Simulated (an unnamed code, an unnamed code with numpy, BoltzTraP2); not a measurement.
## ZnO (zincite): Seebeck coefficient, 300 K against p-type doping, fitted and tested on a withheld row

System: ZnO (zincite), 2 Zn and 2 O in the cell, space group P6_3mc. Cell as run: a = 3.249, b = 3.249, c = 5.206 Å, angles 90.0, 90.0, 120.0°, 4 atoms. From the study “Carriers in ZnO (zincite)”.

Method: DFT PBE, scalar-relativistic, plane waves, PAW (unnamed code). Settings shared by all rows: cutoff 420 eV, Gaussian occupations. Semilocal functionals usually give gaps that are too small, and light masses that are too light along with them. The cell is held at the given size, where this functional leaves a pressure of 4.9 GPa; gaps, masses and elastic constants belong to that cell.

Boltzmann transport in rigid bands with a constant relaxation time, without phonon drag. Mean of the diagonal.

Results; the value marked ? is withheld:

| p-type doping (cm⁻³) | Seebeck coefficient, 300 K (μV/K) |
| --- | --- |
| 1.000e17 | 836.4 |
| 1.000e18 | 638.0 |
| 3.000e18 | 543.5 |
| 1.000e19 | 440.3 |
| 3.000e19 | ? |
| 1.000e20 | 248.2 |
| 3.000e20 | 167.0 |
| 1.000e21 | 101.0 |

Q: Fit the rows given and predict the Seebeck coefficient, 300 K at p-type doping = 3.000e19 cm⁻³.

**Law.** For a non-degenerate semiconductor the Seebeck coefficient moves by (k/e) ln 10 = 198 μV/K for each decade of carriers, a straight line in log10 n. Only rows with |S| over 200 μV/K (a picked bound, near the onset of degeneracy) and past any maximum of |S| are used. In symbols, S = c0 + c1 log10 n, with Seebeck coefficient, 300 K in μV/K.

**Fit.** Least squares on 5 rows: the means are 18.4954 for log10 n and 541.28 for the value; the sums about the means are Sxx = 5.00042 and Sxy = -981.201. So c1 = Sxy/Sxx = -196.224 and c0 = 541.28 − c1 × 18.4954 = 4170.51.

| p-type doping (cm⁻³) | log10 n | computed | fit | computed − fit |
| --- | --- | --- | --- | --- |
| 1.000e17 | 17 | 836.4 | 834.70 | 1.70 |
| 1.000e18 | 18 | 638.0 | 638.48 | -0.48 |
| 3.000e18 | 18.477 | 543.5 | 544.88 | -1.38 |
| 1.000e19 | 19 | 440.3 | 442.25 | -1.95 |
| 1.000e20 | 20 | 248.2 | 246.03 | 2.17 |

The slope is -196 μV/K a decade, 99 % of the non-degenerate 198.

**Prediction.** At p-type doping = 3.000e19 cm⁻³, log10 n = 19.477, so the law predicts 348.66 μV/K. The computed value is 347.0 μV/K, 1.66 below the prediction (0.5 % of it). The row lies between fitted rows, so this is an interpolation. The miss is about equal to the rms residual of the fit, 1.65.

Measured cost of this study's runs, whether or not they are used above (unnamed code, PBE, ZnO, 4 atoms, cutoff 420 eV), all on 4 threads of Arm Neoverse V2, shared host:

| run | k-mesh | dense mesh | wall time |
| --- | --- | --- | --- |
| SCF | 6×6×4 | – | 1.1 s |
| relaxation of atoms | 9×9×6 | – | 6.2 s |
| SCF, dense-mesh levels and bands, from a saved state | 9×9×6 | 24×24×12 | 12 s |
| SCF and states at listed k-points, from a saved state | 9×9×6 | – | 4.4 s |

[Hosts, paths, dates, database ids (printed as entryN), source tags and the programs' standing remarks are cut or masked in the printed files.]
